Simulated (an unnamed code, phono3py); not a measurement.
Records of electronic-structure calculations.

HfSiO4 (Hafnon, I4_1/amd): solver, mesh and scattering choices in phono3py. Symmetry: I4_1/amd, No. 141, tetragonal system. The conventional cell has a = 6.524 Å, b = 6.524 Å, c = 5.923 Å, α = 90.00°, β = 90.00°, γ = 90.00°. Nearest to Hf lie 8 O at 2.09 to 2.24 Å. Nearest to Si lie 4 O at 1.62 Å. Nearest to O lie 1 Si at 1.62 Å and 2 Hf at 2.09 to 2.24 Å. Farther neighbours and most contacts between anions are not listed. The calculation used DFT LDA, scalar-relativistic, plane waves, PAW; PAW set soft_1; phono3py on the unnamed code's force constants (and 1 further level or step) in the unnamed code and phono3py 4.10.0, with third order supercell 2×2×2, 2×2×2 supercell, pair cutoff 2.884 Å, dipole term on, q-mesh of the transport sums 11×11×11, isotopes natural, solver RTA, delta function tetrahedron in one of its runs. The κ at 300 K, RTA, natural isotopes, mesh 11×11×11 is 23.4 W/m/K and the κ at 300 K, RTA, pure, mesh 11×11×11 is 23.6 W/m/K. On these constants κ of HfSiO4 (Hafnon) at 300 K is 23.4 W/(m K) in the base run, by relaxation time. The full solution gives 23.6 W/(m K) (unnamed code's run on the same constants, with coherences). On the same constants and mesh the unnamed code's figure, which includes its coherence part, and phono3py's, which doesn't, differ by up to 6.1 %; no usable coherence part from phono3py is at hand on this mesh. The last step of the mesh series (5 to 7) moves κ at 300 K by +13.5 %, while the coarsest mesh gives 56 % of the densest value.

Wall times in the study that this comes from, which may hold more runs than are used here (LDA, HfSiO4, 12 atoms in the unit cell, supercell 2×2×2, third-order supercell 2×2×2), on shared hosts:

| program | run | k-mesh | cutoff | dense mesh | hardware | runs | wall time |
| --- | --- | --- | --- | --- | --- | --- | --- |
| unnamed code | finite-displacement phonons and thermal conductivity | 6×6×6 | 420 eV | 11×11×11 | 1 × NVIDIA GB200 (shared by up to 2 runs) with 18 threads of Arm Neoverse V2 | 1 | 35 min |
| phono3py | three-phonon scattering from given force constants | – | – | 11×11×11 | 8 threads of Intel Xeon Platinum 8375C at 2.90GHz (Ice Lake) | 2 | 5 to 7.3 min each |
| phono3py | three-phonon scattering from given force constants (altered settings) | – | – | 3×3×3 | 8 threads of Intel Xeon Platinum 8375C at 2.90GHz (Ice Lake) | 1 | 1.9 s |
| phono3py | three-phonon scattering from given force constants (altered settings) | – | – | 5×5×5 | 8 threads of Intel Xeon Platinum 8375C at 2.90GHz (Ice Lake) | 1 | 5.7 s |
| phono3py | three-phonon scattering from given force constants (altered settings) | – | – | 7×7×7 | 8 threads of Intel Xeon Platinum 8375C at 2.90GHz (Ice Lake) | 1 | 28 s |
| phono3py | three-phonon scattering from given force constants | – | – | 17×17×17 | 8 threads of Intel Xeon Platinum 8375C at 2.90GHz (Ice Lake) | 1 | 5.5 s |

Each time is that of one step. Some steps read the files of earlier runs, which need not all be listed here.

[Hosts, paths, dates, database ids (printed as entryN), source tags and the programs' standing remarks are cut or masked in the printed files.]

[A step with changed settings may run another functional than the one named; its input shows which.]
